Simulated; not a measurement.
**Collinear magnetic orders of FeP**

A self-consistent run ends on one state, which hangs on the start. Several orders of FeP are therefore started and their energies compared.

Method: PBE; plane-wave spin-polarised DFT, collinear, default PAW files, self-consistent single point.

**Measured values to reproduce.**

“Anisotropic hyperfine interactions in FeP studied by 57Fe Mossbauer spectroscopy and 31P NMR” (2015, arxiv:1509.06953) quotes from earlier work for FeP, MnP-type orthorhombic, helimagnetic (earlier literature work): moment (Fe1 moment in the two-site helical model) 0.37 μB [literature value from one of two magnetic models that the neutron data could not …].

This is a report of a sequence of runs, with most program output left out.

In doubt: warnings of the run leave room for a lower electronic state (steps 2, 3, 4, 5), so energies may not be the lowest and differences between runs may mislead.

**1. Set-up**

The structure is orthorhombic, space group Pnma (No. 62). Conventional cell: a = 5.187 Å, b = 3.093 Å, c = 5.793 Å, α = 90.00°, β = 90.00°, γ = 90.00°. Nearest to Fe lie 6 P at 2.26 to 2.35 Å. Nearest to P lie 6 Fe at 2.26 to 2.35 Å. Farther neighbours are not listed.

Structure file:

```cif
data_structure
_symmetry_space_group_name_H-M 'P 1'
_symmetry_Int_Tables_number 1
_cell_length_a 5.1870
_cell_length_b 3.0930
_cell_length_c 5.7930
_cell_angle_alpha 90.000
_cell_angle_beta 90.000
_cell_angle_gamma 90.000
_cell_volume 92.94
loop_
_atom_site_label
_atom_site_type_symbol
_atom_site_fract_x
_atom_site_fract_y
_atom_site_fract_z
_atom_site_occupancy
Fe1 Fe 0.99500 0.75000 0.20000 1
Fe2 Fe 0.00500 0.25000 0.80000 1
Fe3 Fe 0.50500 0.25000 0.70000 1
Fe4 Fe 0.49500 0.75000 0.30000 1
P5 P 0.81000 0.75000 0.57000 1
P6 P 0.19000 0.25000 0.43000 1
P7 P 0.69000 0.25000 0.07000 1
P8 P 0.31000 0.75000 0.93000 1
```

**2. Start 1: ferro ++++**

The first start has every moment pointing the same way.

File input.yaml:

```yaml
crystal:
  lattice:
    - [5.187, 0.0, 0.0]
    - [0.0, 3.093, 0.0]
    - [0.0, 0.0, 5.793]
  atoms:
    - { symbol: Fe, position: [0.995, 0.75, 0.2], spin: 2.8 }
    - { symbol: Fe, position: [0.005, 0.25, 0.8], spin: 2.8 }
    - { symbol: Fe, position: [0.505, 0.25, 0.7], spin: 2.8 }
    - { symbol: Fe, position: [0.495, 0.75, 0.3], spin: 2.8 }
    - { symbol: P, position: [0.81, 0.75, 0.57] }
    - { symbol: P, position: [0.19, 0.25, 0.43] }
    - { symbol: P, position: [0.69, 0.25, 0.07] }
    - { symbol: P, position: [0.31, 0.75, 0.93] }
magnetization:
  spin_polarized: true
kpoints:
  mp_grid: { grid: [8, 12, 6] }
hamiltonian:
  xc: pbe
scf:
  occupations: { method: fermi_dirac, width: 0.05 }
checkpoint:
  write: ground.run
  compress: false
  write_wavefunctions: false
  write_every: 100000
```

On the command line:

```
> dft run input.yaml --threads 4 --pin off --max-ram 8192MiB --backend cpu --events-out ev --progress --plain --runs-dir out
```

Run time: 32 s. Hardware: 4 threads of Arm Neoverse V1, shared host; peak memory 1.2 GiB; 2.1 min of CPU time.

Site moment by atom:

```
atom  site moment (μB)
 Fe1             0.459
 Fe2             0.459
 Fe3             0.459
 Fe4             0.459
  P5            -0.021
  P6            -0.021
  P7            -0.021
  P8            -0.021
```

The run ends ferromagnetic, with moments up to 0.459 μB.

**3. Start 2: antiferro q=(1/2,0,1/2) +−−++−−+**

Wavevectors q are in fractions of the reciprocal vectors of the first cell as typed.

Opposed moments come next.

The cell is doubled to 16 atoms to hold this order.

File input.yaml:

```yaml
crystal:
  lattice:
    - [10.374, 0.0, 0.0]
    - [0.0, 3.093, 0.0]
    - [5.187, 0.0, 5.793]
  atoms:
    - { symbol: Fe, position: [0.3975, 0.75, 0.2], spin: 2.8 }
    - { symbol: Fe, position: [0.8975, 0.75, 0.2], spin: -2.8 }
    - { symbol: Fe, position: [0.6025, 0.25, 0.8], spin: -2.8 }
    - { symbol: Fe, position: [0.1025, 0.25, 0.8], spin: 2.8 }
    - { symbol: Fe, position: [0.9025, 0.25, 0.7], spin: 2.8 }
    - { symbol: Fe, position: [0.4025, 0.25, 0.7], spin: -2.8 }
    - { symbol: Fe, position: [0.0975, 0.75, 0.3], spin: -2.8 }
    - { symbol: Fe, position: [0.5975, 0.75, 0.3], spin: 2.8 }
    - { symbol: P, position: [0.12, 0.75, 0.57] }
    - { symbol: P, position: [0.62, 0.75, 0.57] }
    - { symbol: P, position: [0.88, 0.25, 0.43] }
    - { symbol: P, position: [0.38, 0.25, 0.43] }
    - { symbol: P, position: [0.31, 0.25, 0.07] }
    - { symbol: P, position: [0.81, 0.25, 0.07] }
    - { symbol: P, position: [0.69, 0.75, 0.93] }
    - { symbol: P, position: [0.19, 0.75, 0.93] }
magnetization:
  spin_polarized: true
kpoints:
  mp_grid: { grid: [5, 11, 6] }
hamiltonian:
  xc: pbe
scf:
  occupations: { method: fermi_dirac, width: 0.05 }
checkpoint:
  write: ground.run
  compress: false
  write_wavefunctions: false
  write_every: 100000
```

Wall time 92 s (4 threads); peak memory 2.7 GiB.

Site moment by atom:

```
atom  site moment (μB)
 Fe1             0.547
 Fe2            -0.547
 Fe3            -0.547
 Fe4             0.547
 Fe5             0.558
 Fe6            -0.558
 Fe7            -0.558
 Fe8             0.558
  P9            -0.015
 P10             0.015
 P11             0.015
 P12            -0.015
 P13             0.012
 P14            -0.012
 P15            -0.012
 P16             0.012
```

The run ends antiferromagnetic, with moments up to 0.558 μB, 4.14 meV an atom below the first run in free energy.

**4. Start 3: antiferro q=(0,0,1/2) +−+−+−−+**

A self-consistent run from these starting moments shows which magnetic state they lead to.

This order needs a doubled cell of 16 atoms.

This run holds the same structure in another cell (a 10.374 → 5.187 Å, c 7.776 → 11.586 Å, β 48.2 → 90.0°).

File input.yaml:

```yaml
crystal:
  lattice:
    - [5.187, 0.0, 0.0]
    - [0.0, 3.093, 0.0]
    - [0.0, 0.0, 11.586]
  atoms:
    - { symbol: Fe, position: [0.995, 0.75, 0.1], spin: 2.8 }
    - { symbol: Fe, position: [0.995, 0.75, 0.6], spin: -2.8 }
    - { symbol: Fe, position: [0.005, 0.25, 0.4], spin: 2.8 }
    - { symbol: Fe, position: [0.005, 0.25, 0.9], spin: -2.8 }
    - { symbol: Fe, position: [0.505, 0.25, 0.35], spin: 2.8 }
    - { symbol: Fe, position: [0.505, 0.25, 0.85], spin: -2.8 }
    - { symbol: Fe, position: [0.495, 0.75, 0.15], spin: -2.8 }
    - { symbol: Fe, position: [0.495, 0.75, 0.65], spin: 2.8 }
    - { symbol: P, position: [0.81, 0.75, 0.285] }
    - { symbol: P, position: [0.81, 0.75, 0.785] }
    - { symbol: P, position: [0.19, 0.25, 0.215] }
    - { symbol: P, position: [0.19, 0.25, 0.715] }
    - { symbol: P, position: [0.69, 0.25, 0.035] }
    - { symbol: P, position: [0.69, 0.25, 0.535] }
    - { symbol: P, position: [0.31, 0.75, 0.465] }
    - { symbol: P, position: [0.31, 0.75, 0.965] }
magnetization:
  spin_polarized: true
kpoints:
  mp_grid: { grid: [8, 12, 3] }
hamiltonian:
  xc: pbe
scf:
  occupations: { method: fermi_dirac, width: 0.05 }
checkpoint:
  write: ground.run
  compress: false
  write_wavefunctions: false
  write_every: 100000
```

Run time: 92 s. Hardware: 4 threads; peak memory 2 GiB.

Site moment by atom:

```csv
atom,site moment (μB)
Fe1,0.647
Fe2,-0.647
Fe3,0.466
Fe4,-0.466
Fe5,0.466
Fe6,-0.466
Fe7,-0.647
Fe8,0.647
P9,-0.012
P10,0.012
P11,-0.013
P12,0.013
P13,0.013
P14,-0.013
P15,-0.012
P16,0.012
```

The run ends antiferromagnetic, with moments up to 0.647 μB, 4.54 meV an atom below the first run in free energy.

**5. Run 4 (antiferro q=(1/2,0,0) +−+−+−+−)**

The cell is doubled to 16 atoms to hold this order.

This run holds the same structure in another cell (a 5.187 → 10.374 Å, c 11.586 → 5.793 Å).

File input.yaml:

```yaml
crystal:
  lattice:
    - [10.374, 0.0, 0.0]
    - [0.0, 3.093, 0.0]
    - [0.0, 0.0, 5.793]
  atoms:
    - { symbol: Fe, position: [0.4975, 0.75, 0.2], spin: 2.8 }
    - { symbol: Fe, position: [0.9975, 0.75, 0.2], spin: -2.8 }
    - { symbol: Fe, position: [0.0025, 0.25, 0.8], spin: 2.8 }
    - { symbol: Fe, position: [0.5025, 0.25, 0.8], spin: -2.8 }
    - { symbol: Fe, position: [0.2525, 0.25, 0.7], spin: 2.8 }
    - { symbol: Fe, position: [0.7525, 0.25, 0.7], spin: -2.8 }
    - { symbol: Fe, position: [0.2475, 0.75, 0.3], spin: 2.8 }
    - { symbol: Fe, position: [0.7475, 0.75, 0.3], spin: -2.8 }
    - { symbol: P, position: [0.405, 0.75, 0.57] }
    - { symbol: P, position: [0.905, 0.75, 0.57] }
    - { symbol: P, position: [0.095, 0.25, 0.43] }
    - { symbol: P, position: [0.595, 0.25, 0.43] }
    - { symbol: P, position: [0.345, 0.25, 0.07] }
    - { symbol: P, position: [0.845, 0.25, 0.07] }
    - { symbol: P, position: [0.155, 0.75, 0.93] }
    - { symbol: P, position: [0.655, 0.75, 0.93] }
magnetization:
  spin_polarized: true
kpoints:
  mp_grid: { grid: [4, 12, 6] }
hamiltonian:
  xc: pbe
scf:
  occupations: { method: fermi_dirac, width: 0.05 }
checkpoint:
  write: ground.run
  compress: false
  write_wavefunctions: false
  write_every: 100000
```

The job ended after 1.7 min (4 threads; peak memory 2.7 GiB).

The run ends antiferromagnetic, with moments up to 0.656 μB, 4.92 meV an atom below the first run in free energy.

**6. Start 5: antiferro q=(1/2,0,0) +−+−+−−+**

This order needs a doubled cell of 16 atoms.

input.yaml: that of step 5 with these lines changed.

```diff
@@ -12,4 +12,4 @@
     - { symbol: Fe, position: [0.7525, 0.25, 0.7], spin: -2.8 }
-    - { symbol: Fe, position: [0.2475, 0.75, 0.3], spin: 2.8 }
-    - { symbol: Fe, position: [0.7475, 0.75, 0.3], spin: -2.8 }
+    - { symbol: Fe, position: [0.2475, 0.75, 0.3], spin: -2.8 }
+    - { symbol: Fe, position: [0.7475, 0.75, 0.3], spin: 2.8 }
     - { symbol: P, position: [0.405, 0.75, 0.57] }
```

Run time: 1.8 min. Hardware: 4 threads; peak memory 2.2 GiB.

The run ends antiferromagnetic, with moments up to 0.659 μB, 8.44 meV an atom below the first run in free energy.

**7. Start 6: antiferro +−+−**

input.yaml, the sections that differ from step 6:

```yaml
crystal:
  lattice:
    - [5.187, 0.0, 0.0]
    - [0.0, 3.093, 0.0]
    - [0.0, 0.0, 5.793]
  atoms:
    - { symbol: Fe, position: [0.995, 0.75, 0.2], spin: 2.8 }
    - { symbol: Fe, position: [0.005, 0.25, 0.8], spin: -2.8 }
    - { symbol: Fe, position: [0.505, 0.25, 0.7], spin: 2.8 }
    - { symbol: Fe, position: [0.495, 0.75, 0.3], spin: -2.8 }
    - { symbol: P, position: [0.81, 0.75, 0.57] }
    - { symbol: P, position: [0.19, 0.25, 0.43] }
    - { symbol: P, position: [0.69, 0.25, 0.07] }
    - { symbol: P, position: [0.31, 0.75, 0.93] }
kpoints:
  mp_grid: { grid: [8, 12, 6] }
# magnetization, hamiltonian, scf, checkpoint: as in step 6
```

Elapsed: 62 s, on 4 threads; peak memory 1.2 GiB.

The run ends antiferromagnetic, with moments up to 0.718 μB, 9.25 meV an atom below the first run in free energy.

**8. The states side by side**

Lowest of the starts tried; no proof of the ground state. Ranking, by row:

```
                     typed order        final state  order kept  energy over the lowest (meV an atom)  energy (meV a magnetic atom)  largest moment (μB)  net moment (μB a cell)  atoms
                  antiferro +-+-  antiferromagnetic         yes                                     0                             0                0.718                       0      8
  antiferro q=(1/2,0,0) +-+-+--+  antiferromagnetic         yes                                 0.807                         1.614                0.659                       0     16
  antiferro q=(1/2,0,0) +-+-+-+-  antiferromagnetic         yes                                 4.323                         8.647                0.656                       0     16
  antiferro q=(0,0,1/2) +-+-+--+  antiferromagnetic         yes                                 4.709                         9.419                0.647                       0     16
antiferro q=(1/2,0,1/2) +--++--+  antiferromagnetic         yes                                 5.103                         10.21                0.558                       0     16
                      ferro ++++      ferromagnetic         yes                                 9.248                          18.5                0.459                   1.732      8
```

**9. Summary of results**

```json
{"lowest state found": "antiferromagnetic (typed antiferro +−+−)", "largest site moment in that state": "0.718 μB", "net moment a cell in that state": "0 μB", "next state": "antiferromagnetic, 1.61 meV a magnetic atom higher"}
```

**Reading.** Of the runs that finished, the antiferromagnetic state from the start «antiferro +−+−» lies lowest, with moments up to 0.718 μB, 1.6 meV a magnetic atom below the next, another antiferromagnetic state. The two lowest states lie so close that the mesh, the functional or spin–orbit coupling could swap them.

What this leaves open: The k meshes of the cells are not all equivalent, which blurs small differences. Only free energies at a smearing of 0.05 eV are compared; with states at the Fermi level the differences shift at zero width. Only the starts of this study were tried; further patterns, canted and longer-period orders are not in the ranking. Computed site moments are spin alone, inside a sphere; measured ones hold the orbital part as well. The cell is a database entry; whether it is the phase that this substance takes at low temperature was not checked, so the results belong to this structure alone.

Computed beside measured:

| quantity | measured | PBE |
| --- | --- | --- |
| moment (Fe) (μB) | 0.37 | 0.72 (+94.1 %) |

Measured values from arxiv:1509.06953 (2015).

**Verdict.** The moment is off by +94.1 %. No cell relaxation is part of this session.

[Logs and program files are shortened in this print: banners, set-up blocks, solver, clock and traceback lines can be left out without a mark of their own.]

[Logs are printed without paths, hosts, clocks, repeated set-up lines and the standing remarks that a program may print on its own settings, such as how far it seeks lower states.]

[Hosts, paths, dates, database ids (printed as entryN), source tags and the programs' standing remarks are cut or masked in the printed files.]

[Where a cell is said to come from a database of computed structures, the database is the Materials Project.]
